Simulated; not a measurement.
# Collinear magnetic orders of CoCu2SnSe4

Wanted: the moments of CoCu2SnSe4 and the energy of each order that was tried.

Main program and level: unnamed code; PBE with U = 2.1 eV on Co d and U = 3.6 eV on Cu d; plane-wave spin-polarised DFT, collinear, default PAW files, self-consistent single point.

## Step 1: Set-up

The structure is tetragonal, space group I-4 (No. 82). The conventional cell has a = 5.709 Å, b = 5.709 Å, c = 11.424 Å, α = 90.00°, β = 90.00°, γ = 90.00°. Co has 4 Se at 2.40 Å nearest. Nearest to Cu lie 4 Se at 2.44 Å. Nearest to Cu lie 4 Se at 2.42 Å. Sn has 4 Se at 2.65 Å nearest. Nearest to Se lie 1 Co at 2.40 Å and 2 Cu at 2.42 to 2.44 Å and 1 Sn at 2.65 Å. Farther neighbours and most contacts between anions are not listed.

## Step 2: Run 1 (ferro +++)

The first start has every moment pointing the same way.

File input.yaml:

```yaml
crystal:
  lattice:
    - [-2.854531, 2.854531, 5.712157]
    - [2.854531, -2.854531, 5.712157]
    - [2.854531, 2.854531, -5.712157]
  atoms:
    - { symbol: Co, position: [0.5, 0.5, 0.0], spin: 3.0 }
    - { symbol: Cu, position: [0.0, 0.0, 0.0], spin: 1.0 }
    - { symbol: Cu, position: [0.75, 0.25, 0.5], spin: 1.0 }
    - { symbol: Sn, position: [0.25, 0.75, 0.5] }
    - { symbol: Se, position: [0.119166, 0.154417, 0.505264] }
    - { symbol: Se, position: [0.845583, 0.350847, 0.964749] }
    - { symbol: Se, position: [0.649153, 0.613902, 0.494736] }
    - { symbol: Se, position: [0.386098, 0.880834, 0.035251] }
magnetization:
  spin_polarized: true
kpoints:
  mp_grid: { grid: [6, 6, 6] }
hamiltonian:
  xc: pbe
  hubbard:
    sites:
      - { species: Co, l: d, u_eff: 2.1 }
      - { species: Cu, l: d, u_eff: 3.6 }
    projectors: ortho-atomic
scf:
  occupations: { method: fermi_dirac, width: 0.02 }
checkpoint:
  write: ground.run
  compress: false
  write_wavefunctions: false
  write_every: 100000
```

The run is started by

```bash
> dft run input.yaml --threads 4 --pin off --max-ram 8192MiB --backend cpu --events-out ev --progress --plain --runs-dir out
```

Numbers of over 12 decimals in the logs are rounded to 6 here.

Log:

```text
Engine: dft, aarch64-unknown-linux-gnu
Pseudopotentials: kind: paw
Pseudopotential: Co, paw, valence charge 17, recommended cutoff 420 eV (normal), Co.paw
Pseudopotential: Cu, paw, valence charge 19, recommended cutoff 420 eV (normal), Cu.paw
Pseudopotential: Sn, paw, valence charge 14, recommended cutoff 420 eV (normal), Sn.paw
Pseudopotential: Se, paw, valence charge 16, recommended cutoff 420 eV (normal), Se.paw
Functional definition: PBE
  parameter kappa = 0.804
  parameter beta = 0.066725
  exchange = pbe_x(kappa = kappa, mu = beta*pi^2/3)
  correlation = pbe_c(beta = beta)
Crystal: 8 atoms, lattice volume = 186.179 Å³
Basis set: ecut = 420 eV, 3659 PW (Γ)
Bands: 83, of which v1, the nominal top of the filled ones, is band 67 counted from 1 (66 counted from 0)
Symmetry: 4 space group operations
Space group: I-4 (ITA 82), of the structure as read, at distance tolerance 5.7e-5 Å
Magnetic group: BNS 82.39 (UNI 699), of the structure as read, at distance tolerance 5.7e-5 Å
k-points: 36 of 216 (time reversal used)
Non-local potential: Co, projectors of the file, l = 0: 3, l = 1: 2, l = 2: 3, l = 3: 1
Non-local potential: Cu, projectors of the file, l = 0: 3, l = 1: 2, l = 2: 3, l = 3: 1
Non-local potential: Sn, projectors of the file, l = 0: 2, l = 1: 2, l = 2: 2, l = 3: 2
Non-local potential: Se, projectors of the file, l = 0: 2, l = 1: 2, l = 2: 3, l = 3: 1
PAW form: soft (Blöchl's): semilocal exchange-correlation on the pseudo side does not see the compensation charge
PAW one-centre angular grid: Co, 590 points (default); XC on 64 Gauss nodes
PAW one-centre angular grid: Cu, 590 points (default); XC on 64 Gauss nodes
PAW one-centre angular grid: Sn, 590 points (default); XC on 64 Gauss nodes
PAW one-centre angular grid: Se, 590 points (default); XC on 64 Gauss nodes
Initial density: superposition of atomic densities (chi_scale 0.1, normalization cell)
Starting moments: Σ|m| = 5 μB on 3 of 8 sites
Initial wavefunctions: pseudopotential atomic-orbital guess
Functional: x = pbe(κ = 0.804, μ = 0.219515), c = pbe(β = 0.066725)
SCF iter   1: F=—  HF=-46279.434814 eV  |F-HF|=—  |Δ(HF+E_count)|=         —  Δρ=1.57e-1 (↑7.25e-2 ↓1.57e-1)  dr2=7.25e1  dr2_m=9.40e0  M=2.564 μB ∫|m|=2.678 μB  β_m=0.30  ethr=3.10e-3  ⟨swp⟩=6.0  Hψ=21681  notcnv=0  defer=39
preconditioner: auto → Kerker (q_TF=auto, 2.580 Å⁻¹)  [metal: Δε(μ)=0.019 eV  Ē_g=11.802 eV  σ=0.020 eV  W_gap=0.23  n_scr=60 (ndim 8)  ℏωp=22.6 eV  f_vac=0.069  D(μ)=6.16/eV (n_scr^D=36)]
spin=Collinear: Kerker preconditioning applied to the charge; magnetization (m = ρ↑ − ρ↓) channel mixes plain (no charge-response kernel on spin).
SCF iter   2: F=—  HF=-46280.885979 eV  |F-HF|=—  |Δ(HF+E_count)|=    1.45e0  Δρ=1.66e-1 (↑4.82e-2 ↓1.66e-1)  dr2=5.87e1  dr2_m=8.16e0  M=4.668 μB ∫|m|=4.682 μB  β_m=0.30  ethr=3.10e-3  ⟨swp⟩=3.1  Hψ=12961  notcnv=0  defer=669
SCF iter   3: F=—  HF=-46276.818042 eV  |F-HF|=—  |Δ(HF+E_count)|=    4.07e0  Δρ=4.41e-2 (↑2.36e-2 ↓4.41e-2)  dr2=1.81e0  dr2_m=1.61e0  M=3.005 μB ∫|m|=3.083 μB  β_m=0.30  ethr=3.10e-3  ⟨swp⟩=2.8  Hψ=12362  notcnv=0  defer=659
SCF iter   4: F=—  HF=-46276.967098 eV  |F-HF|=—  |Δ(HF+E_count)|=   1.49e-1  Δρ=2.58e-2 (↑2.35e-2 ↓2.58e-2)  dr2=9.81e-1  dr2_m=8.51e-1  M=3.000 μB ∫|m|=3.050 μB  β_m=0.30  ethr=1.36e-3  ⟨swp⟩=2.0  Hψ=8810  notcnv=0  defer=683
SCF iter   5: F=—  HF=-46277.233725 eV  |F-HF|=—  |Δ(HF+E_count)|=   2.67e-1  Δρ=2.44e-2 (↑2.44e-2 ↓1.38e-2)  dr2=5.45e-1  dr2_m=4.52e-1  M=2.987 μB ∫|m|=3.026 μB  β_m=0.30  ethr=7.38e-4  ⟨swp⟩=3.0  Hψ=11696  notcnv=0  defer=691
SCF iter   6: F=—  HF=-46277.232288 eV  |F-HF|=—  |Δ(HF+E_count)|=   1.44e-3  Δρ=1.67e-2 (↑1.00e-2 ↓1.67e-2)  dr2=1.44e-1  dr2_m=2.96e-1  M=2.999 μB ∫|m|=3.033 μB  β_m=0.30  ethr=4.10e-4  ⟨swp⟩=2.4  Hψ=12035  notcnv=0  defer=735
SCF iter   7: F=—  HF=-46277.344690 eV  |F-HF|=—  |Δ(HF+E_count)|=   1.12e-1  Δρ=1.46e-2 (↑8.88e-3 ↓1.46e-2)  dr2=2.85e-1  dr2_m=1.85e-1  M=2.997 μB ∫|m|=3.031 μB  β_m=0.30  ethr=1.09e-4  ⟨swp⟩=2.5  Hψ=7108  notcnv=0  defer=735
SCF iter   8: F=—  HF=-46277.378139 eV  |F-HF|=—  |Δ(HF+E_count)|=   3.34e-2  Δρ=8.25e-3 (↑8.25e-3 ↓6.70e-3)  dr2=3.62e-2  dr2_m=8.79e-2  M=2.995 μB ∫|m|=3.026 μB  β_m=0.30  ethr=1.09e-4  ⟨swp⟩=2.0  Hψ=7655  notcnv=0  defer=739
SCF iter   9: F=—  HF=-46277.408709 eV  |F-HF|=—  |Δ(HF+E_count)|=   3.06e-2  Δρ=6.24e-3 (↑6.24e-3 ↓4.38e-3)  dr2=9.64e-3  dr2_m=4.68e-2  M=2.995 μB ∫|m|=3.026 μB  β_m=0.30  ethr=2.72e-5  ⟨swp⟩=2.0  Hψ=7570  notcnv=0  defer=746
Mixer restart at iter 9: flushing history
spin-set hold released at iteration 9 (site moments contracting): the magnetisation degrees of freedom join the quasi-Newton model from the next iteration; the mixer history was flushed
[...]
SCF iter  19: F=—  HF=-46277.445865 eV  |F-HF|=—  |Δ(HF+E_count)|=   3.34e-6  Δρ=2.71e-5 (↑1.54e-5 ↓2.71e-5)  dr2=3.33e-6  dr2_m=1.21e-7  M=2.994 μB ∫|m|=3.026 μB  β_m=0.74  ethr=1.06e-8  ⟨swp⟩=2.0  Hψ=10070  notcnv=0  defer=744
SCF iter  20: F=—  HF=-46277.445866 eV  |F-HF|=—  |Δ(HF+E_count)|=   7.59e-7  Δρ=1.20e-5 (↑8.56e-6 ↓1.20e-5)  dr2=8.30e-7  dr2_m=1.78e-8  M=2.994 μB ∫|m|=3.026 μB  β_m=0.87  ethr=2.51e-9  ⟨swp⟩=2.0  Hψ=5788  notcnv=0  defer=744
SCF iter  21: F=—  HF=-46277.445866 eV  |F-HF|=—  |Δ(HF+E_count)|=   3.80e-7  Δρ=8.55e-6 (↑2.99e-6 ↓8.55e-6)  dr2=2.16e-7  dr2_m=1.60e-8  M=2.994 μB ∫|m|=3.026 μB  β_m=0.83  ethr=6.24e-10  ⟨swp⟩=2.0  Hψ=9626  notcnv=0  defer=744
iter 22 met the thresholds in force, and the SCF goes on: an eigenvalue changes by 1.13 meV, over its tolerance of 0.50 meV (output.eigenvalues, Limitations)
SCF iter  22: F=-46277.445866 eV  HF=-46277.445866 eV  |F-HF|=1.68e-8  |Δ(HF+E_count)|=   4.01e-9  Δρ=2.94e-6 (↑1.96e-6 ↓2.94e-6)  dr2=4.31e-8  dr2_m=1.17e-9  M=2.994 μB ∫|m|=3.026 μB  β_m=0.91  ethr=7.52e-11  ⟨swp⟩=3.0  Hψ=12364  notcnv=0
iter 23 met the thresholds in force, and the SCF goes on: an eigenvalue changes by 1.10 meV, over its tolerance of 0.50 meV (output.eigenvalues, Limitations)
SCF iter  23: F=-46277.445866 eV  HF=-46277.445866 eV  |F-HF|=2.25e-8  |Δ(HF+E_count)|=   1.30e-8  Δρ=3.35e-6 (↑1.03e-6 ↓3.35e-6)  dr2=3.18e-8  dr2_m=2.52e-9  M=2.994 μB ∫|m|=3.026 μB  β_m=1.00  ethr=3.24e-11  ⟨swp⟩=1.0  Hψ=14553  notcnv=0
Mixer restart at iter 23: flushing history
SCF iter  24: F=-46277.445865 eV  HF=-46277.445867 eV  |F-HF|=1.57e-6  |Δ(HF+E_count)|=   1.74e-7  Δρ=2.25e-5 (↑8.41e-6 ↓2.25e-5)  dr2=1.70e-6  dr2_m=8.79e-8  M=2.994 μB ∫|m|=3.026 μB  β_m=1.00  ethr=2.39e-11  ⟨swp⟩=3.0  Hψ=10428  notcnv=0  defer=744  κ⁻¹=1.0e0(r=1)
SCF iter  25: F=-46277.445866 eV  HF=-46277.445866 eV  |F-HF|=2.95e-9  |Δ(HF+E_count)|=   1.74e-7  Δρ=1.15e-6 (↑4.36e-7 ↓1.15e-6)  dr2=4.11e-9  dr2_m=2.59e-10  M=2.994 μB ∫|m|=3.026 μB  ethr=2.39e-11  ⟨swp⟩=1.0  Hψ=16580  notcnv=0
SCF 1 converged in 25 iterations: F = -46277.445866 eV  dr2 = 4.11e-9
  greatest PAW one-centre occupation: 1.003 electrons in one spin orbital (limit 2), on the Co atom at site 0 (counted from 0), in its partial waves of l = 1
SCF converged after 25 iterations
an eigenvalue changed by more than its tolerance at an iteration that met the thresholds in force, so the SCF went on 2 times, its first undamped step at iteration 23: the last check found none over its tolerance
Magnetization: 2.9940 μB (67.9970 up, 65.0030 down)
Absolute magnetization: 3.0112 μB (∫|ρ↑−ρ↓|, with the PAW one-centre terms)
Spin contamination: 0.0238 ħ² per cell (⟨S²⟩ above its minimum at these occupations)
Per-site moments (μB) at R_I (Å): [(2.269301, 0.990041), (0.044836, 1.004676), (0.042423, 0.999367), (0.012162, 1.092810), (0.057072, 0.990041), (0.057072, 0.990041), (0.057072, 0.990041), (0.057072, 0.990041)]
Free energy (F): -46277.445866 eV
Harris-Foulkes:  -46277.445866 eV  (|F-HF|=2.95e-9)
Internal energy: -46277.445480 eV  (E = F + TS)
E sigma→0 (E₀):  -46277.445673 eV
Entropy (-TS):   -0.000386 eV (-0.048 meV/atom)
Fermi energy:    8.590144 eV
--- Per-component energies (eV) ---
  E_band       = -3081.654322
  E_kinetic    = 1707.684748
  E_local      = -26421.845367  (includes V_loc(G=0)·N_el)
  E_nonlocal   = -1147.576080
  E_hartree    = 12327.997997
  E_xc         = -1130.161849
  E_vxc        = -915.415438  (∫ρ·V_xc dr)
  E_hubbard    = 1.201472  (on-site DFT+U / exact-exchange correction)
  E_vhub       = -41.036874  (the Hubbard potential's part of the band-sum identity)
  E_paw        = -16649.740537  (= ΣΔE_a)
  E_vpaw       = -919.458560  (= ΣTr[D̂ρ^β])
  E_aug_tail   = -0.001724  (compensation charges beyond the density's cutoff)
  E_ewald      = -14965.004141
  E_smearing   = -0.000386  (= −TS)
  E_closure    = 0.000000  (closes the sum)
  Σ components = -46277.445866   (vs F -46277.445866, Δ=0.00e0)
Occupation matrices written to <dir>
```

The job ended after 66 s (4 threads of Arm Neoverse V2, shared host; peak memory 1.3 GiB; 4.3 min of CPU time).

Site moment by atom:

| atom | site moment (μB) |
| --- | --- |
| Co1 | 2.27 |
| Cu2 | 0.04 |
| Cu3 | 0.04 |
| Sn4 | 0.01 |
| Se5 | 0.06 |
| Se6 | 0.06 |
| Se7 | 0.06 |
| Se8 | 0.06 |

The run ends ferromagnetic, with moments up to 2.27 μB; some typed moments fell under 0.15 μB.

## Step 3: Start 2: ferri +−−

Now an order with opposed moments, at the same cutoff and smearing.

To compare like with like, the orbital state of the lowest run so far is carried over.

File input.yaml:

```yaml
crystal:
  lattice:
    - [-2.854531, 2.854531, 5.712157]
    - [2.854531, -2.854531, 5.712157]
    - [2.854531, 2.854531, -5.712157]
  atoms:
    - { symbol: Co, position: [0.5, 0.5, 0.0], spin: 3.0 }
    - { symbol: Cu, position: [0.0, 0.0, 0.0], spin: -1.0 }
    - { symbol: Cu, position: [0.75, 0.25, 0.5], spin: -1.0 }
    - { symbol: Sn, position: [0.25, 0.75, 0.5] }
    - { symbol: Se, position: [0.119166, 0.154417, 0.505264] }
    - { symbol: Se, position: [0.845583, 0.350847, 0.964749] }
    - { symbol: Se, position: [0.649153, 0.613902, 0.494736] }
    - { symbol: Se, position: [0.386098, 0.880834, 0.035251] }
magnetization:
  spin_polarized: true
kpoints:
  mp_grid: { grid: [6, 6, 6] }
hamiltonian:
  xc: pbe
  hubbard:
    occupation_matrices:
      a0_more:
        matrix:
          - [0.9898, 0.0, 0.0, 0.0, 0.0]
          - [0.0, 0.9889, 0.0, 0.0, 0.0]
          - [0.0, 0.0, 0.9889, 0.0, 0.0]
          - [0.0, 0.0, 0.0, 0.9827, 0.0057]
          - [0.0, 0.0, 0.0, 0.0057, 0.987]
      a0_less:
        matrix:
          - [0.977, 0.0, 0.0, 0.0, 0.0]
          - [0.0, 0.2265, 0.0, 0.0, 0.0]
          - [0.0, 0.0, 0.2265, 0.0, 0.0]
          - [0.0, 0.0, 0.0, 0.9544, -0.0556]
          - [0.0, 0.0, 0.0, -0.0556, 0.2545]
      a1_more:
        matrix:
          - [0.9932, 0.0, 0.0, 0.0, 0.0]
          - [0.0, 0.9883, 0.0, 0.0, 0.0]
          - [0.0, 0.0, 0.9883, 0.0, 0.0]
          - [0.0, 0.0, 0.0, 0.9871, -0.0055]
          - [0.0, 0.0, 0.0, -0.0055, 0.9857]
      a1_less:
        matrix:
          - [0.9902, 0.0, 0.0, 0.0, 0.0]
          - [0.0, 0.9789, 0.0, 0.0, 0.0]
          - [0.0, 0.0, 0.9789, 0.0, 0.0]
          - [0.0, 0.0, 0.0, 0.9868, -0.0049]
          - [0.0, 0.0, 0.0, -0.0049, 0.9821]
      a2_more:
        matrix:
          - [0.9853, 0.0, 0.0, 0.0, 0.0]
          - [0.0, 0.9852, 0.0, 0.0, 0.0]
          - [0.0, 0.0, 0.9852, 0.0, 0.0]
          - [0.0, 0.0, 0.0, 0.9953, -0.0001]
          - [0.0, 0.0, 0.0, -0.0001, 0.9885]
      a2_less:
        matrix:
          - [0.9845, 0.0, 0.0, 0.0, 0.0]
          - [0.0, 0.9783, 0.0, 0.0, 0.0]
          - [0.0, 0.0, 0.9783, 0.0, 0.0]
          - [0.0, 0.0, 0.0, 0.9927, 0.0016]
          - [0.0, 0.0, 0.0, 0.0016, 0.9811]
    sites:
      - { site: 0, l: d, u_eff: 2.1, starting_ns: [{ spin: up, occupation_matrix: a0_more }, { spin: down, occupation_matrix: a0_less }] }
      - { site: 1, l: d, u_eff: 3.6, starting_ns: [{ spin: up, occupation_matrix: a1_less }, { spin: down, occupation_matrix: a1_more }] }
      - { site: 2, l: d, u_eff: 3.6, starting_ns: [{ spin: up, occupation_matrix: a2_less }, { spin: down, occupation_matrix: a2_more }] }
    projectors: ortho-atomic
scf:
  occupations: { method: fermi_dirac, width: 0.02 }
  lower_state_search: "off"
checkpoint:
  write: ground.run
  compress: false
  write_wavefunctions: false
  write_every: 100000
```

Log:

```text
[...]
Crystal: 8 atoms, lattice volume = 186.179 Å³
Basis set: ecut = 420 eV, 3659 PW (Γ)
Bands: 83, of which v1, the nominal top of the filled ones, is band 67 counted from 1 (66 counted from 0)
Symmetry: 4 space group operations
[...]
k-points: 36 of 216 (time reversal used)
[...]
Starting moments: Σ|m| = 5 μB on 3 of 8 sites
[...]
SCF iter   1: F=—  HF=-46279.221734 eV  |F-HF|=—  |Δ(HF+E_count)|=         —  Δρ=1.58e-1 (↑2.73e-2 ↓1.58e-1)  dr2=5.63e1  dr2_m=9.37e0  M=-0.001 μB ∫|m|=1.649 μB  β_m=0.30  ethr=3.10e-3  ⟨swp⟩=6.0  Hψ=21705  notcnv=0  defer=43
[...]
SCF iter  18: F=-46277.445866 eV  HF=-46277.445866 eV  |F-HF|=6.10e-9  |Δ(HF+E_count)|=   1.01e-7  Δρ=2.42e-6 (↑2.42e-6 ↓2.03e-6)  dr2=5.02e-8  dr2_m=2.04e-9  M=2.994 μB ∫|m|=3.026 μB  ethr=7.52e-11  ⟨swp⟩=1.4  Hψ=13517  notcnv=0
SCF 1 converged in 18 iterations: F = -46277.445866 eV  dr2 = 5.02e-8
[...]
SCF converged after 18 iterations
Magnetization: 2.9940 μB (67.9970 up, 65.0030 down)
Absolute magnetization: 3.0112 μB (∫|ρ↑−ρ↓|, with the PAW one-centre terms)
[...]
Per-site moments (μB) at R_I (Å): [(2.269286, 0.990041), (0.044841, 1.004676), (0.042429, 0.999367), (0.012160, 1.092810), (0.057077, 0.990041), (0.057077, 0.990041), (0.057077, 0.990041), (0.057077, 0.990041)]
Free energy (F): -46277.445866 eV
[...]
Internal energy: -46277.445480 eV  (E = F + TS)
E sigma→0 (E₀):  -46277.445673 eV
Entropy (-TS):   -0.000386 eV (-0.048 meV/atom)
Fermi energy:    8.590105 eV
[...]
--- Specified on-site occupations, and those of the state reported ---
  electrons in the specified blocks: 27.2901 specified, 27.2900 found
  site 1 (l=d) ↓: largest change of an orbital's occupation 0.0094; electrons 4.9426 specified, 4.9168 found; spectral distance 0.0139
  site 1 (l=d) ↑: largest change of an orbital's occupation 0.0094; electrons 4.9169 specified, 4.9426 found; spectral distance 0.0139
[...]
Occupation matrices written to <dir>
```

It took 44 s on 4 threads; peak memory 1.3 GiB; 2.9 min of CPU time.

Site moment by atom:

```csv
atom,site moment (μB)
Co1,2.27
Cu2,0.04
Cu3,0.04
Sn4,0.01
Se5,0.06
Se6,0.06
Se7,0.06
Se8,0.06
```

The run ends ferromagnetic, with moments up to 2.27 μB; some typed moments fell under 0.15 μB.

## Step 4: Order 3, typed as antiferro q=(0,0,1/2) +−−++−

Wavevectors q are in fractions of the reciprocal vectors of the first cell as typed.

To compare like with like, the orbital state of the lowest run so far is carried over.

This order needs a doubled cell of 16 atoms.

Changes to input.yaml since step 3:

```diff
@@ -4,12 +4,20 @@
     - [2.854531, -2.854531, 5.712157]
-    - [2.854531, 2.854531, -5.712157]
+    - [5.709062, 5.709062, -11.424314]
   atoms:
     - { symbol: Co, position: [0.5, 0.5, 0.0], spin: 3.0 }
+    - { symbol: Co, position: [0.5, 0.5, 0.5], spin: -3.0 }
     - { symbol: Cu, position: [0.0, 0.0, 0.0], spin: -1.0 }
-    - { symbol: Cu, position: [0.75, 0.25, 0.5], spin: -1.0 }
-    - { symbol: Sn, position: [0.25, 0.75, 0.5] }
-    - { symbol: Se, position: [0.119166, 0.154417, 0.505264] }
-    - { symbol: Se, position: [0.845583, 0.350847, 0.964749] }
-    - { symbol: Se, position: [0.649153, 0.613902, 0.494736] }
-    - { symbol: Se, position: [0.386098, 0.880834, 0.035251] }
+    - { symbol: Cu, position: [0.0, 0.0, 0.5], spin: 1.0 }
+    - { symbol: Cu, position: [0.75, 0.25, 0.25], spin: 1.0 }
+    - { symbol: Cu, position: [0.75, 0.25, 0.75], spin: -1.0 }
+    - { symbol: Sn, position: [0.25, 0.75, 0.25] }
+    - { symbol: Sn, position: [0.25, 0.75, 0.75] }
+    - { symbol: Se, position: [0.119166, 0.154417, 0.252632] }
+    - { symbol: Se, position: [0.119166, 0.154417, 0.752632] }
+    - { symbol: Se, position: [0.845583, 0.350847, 0.4823745] }
+    - { symbol: Se, position: [0.845583, 0.350847, 0.9823745] }
+    - { symbol: Se, position: [0.649153, 0.613902, 0.247368] }
+    - { symbol: Se, position: [0.649153, 0.613902, 0.747368] }
+    - { symbol: Se, position: [0.386098, 0.880834, 0.0176255] }
+    - { symbol: Se, position: [0.386098, 0.880834, 0.5176255] }
 magnetization:
@@ -17,3 +25,3 @@
 kpoints:
-  mp_grid: { grid: [6, 6, 6] }
+  mp_grid: { grid: [6, 6, 3] }
 hamiltonian:
@@ -66,4 +74,7 @@
       - { site: 0, l: d, u_eff: 2.1, starting_ns: [{ spin: up, occupation_matrix: a0_more }, { spin: down, occupation_matrix: a0_less }] }
-      - { site: 1, l: d, u_eff: 3.6, starting_ns: [{ spin: up, occupation_matrix: a1_less }, { spin: down, occupation_matrix: a1_more }] }
-      - { site: 2, l: d, u_eff: 3.6, starting_ns: [{ spin: up, occupation_matrix: a2_less }, { spin: down, occupation_matrix: a2_more }] }
+      - { site: 1, l: d, u_eff: 2.1, starting_ns: [{ spin: up, occupation_matrix: a0_less }, { spin: down, occupation_matrix: a0_more }] }
+      - { site: 2, l: d, u_eff: 3.6, starting_ns: [{ spin: up, occupation_matrix: a1_less }, { spin: down, occupation_matrix: a1_more }] }
+      - { site: 3, l: d, u_eff: 3.6, starting_ns: [{ spin: up, occupation_matrix: a1_more }, { spin: down, occupation_matrix: a1_less }] }
+      - { site: 4, l: d, u_eff: 3.6, starting_ns: [{ spin: up, occupation_matrix: a2_more }, { spin: down, occupation_matrix: a2_less }] }
+      - { site: 5, l: d, u_eff: 3.6, starting_ns: [{ spin: up, occupation_matrix: a2_less }, { spin: down, occupation_matrix: a2_more }] }
     projectors: ortho-atomic
```

Log:

```text
[...]
Crystal: 16 atoms, lattice volume = 372.357 Å³
Basis set: ecut = 420 eV, 7297 PW (Γ)
Bands: 166, of which v1, the nominal top of the filled ones, is band 133 counted from 1 (132 counted from 0)
Symmetry: 1 space group operations
[...]
k-points: 56 of 108 (time reversal used)
[...]
Starting moments: Σ|m| = 10 μB on 6 of 16 sites
[...]
Free energy (F): -92554.924990 eV
[...]
Internal energy: -92554.924824 eV  (E = F + TS)
E sigma→0 (E₀):  -92554.924907 eV
Entropy (-TS):   -0.000167 eV (-0.010 meV/atom)
Fermi energy:    8.473738 eV
[...]
--- Specified on-site occupations, and those of the state reported ---
  electrons in the specified blocks: 54.5802 specified, 54.5958 found
[...]
and 4 further, of a largest change up to 0.0068
Occupation matrices written to <dir>
[key lines of the parts left out:]
SCF converged after 21 iterations
Magnetization: 0.0000 μB (133.0000 up, 133.0000 down)
```

Elapsed: 3.9 min, on 4 threads; peak memory 4.9 GiB.

Site moment by atom:

| atom | site moment (μB) |
| --- | --- |
| Co1 | 2.25 |
| Co2 | -2.25 |
| Cu3 | -0.01 |
| Cu4 | 0.01 |
| Cu5 | 0.00 |
| Cu6 | 0.00 |
| Sn7 | 0.00 |
| Sn8 | 0.00 |
| Se9 | -0.05 |
| Se10 | 0.05 |
| Se11 | -0.03 |
| Se12 | 0.03 |
| Se13 | 0.05 |
| Se14 | -0.05 |
| Se15 | 0.03 |
| Se16 | -0.03 |

The run ends antiferromagnetic, with moments up to 2.25 μB; some typed moments fell under 0.15 μB, 2.08 meV an atom below the first run in free energy.

(Part 1 of 3 ends here.)

[Logs and program files are shortened in this print: banners, set-up blocks, solver, clock and traceback lines can be left out without a mark of their own.]

[Logs are printed without paths, hosts, clocks, repeated set-up lines and the standing remarks that a program may print on its own settings, such as how far it seeks lower states.]

[Hosts, paths, dates, database ids (printed as entryN), source tags and the programs' standing remarks are cut or masked in the printed files.]

[Where a cell is said to come from a database of computed structures, the database is the Materials Project.]
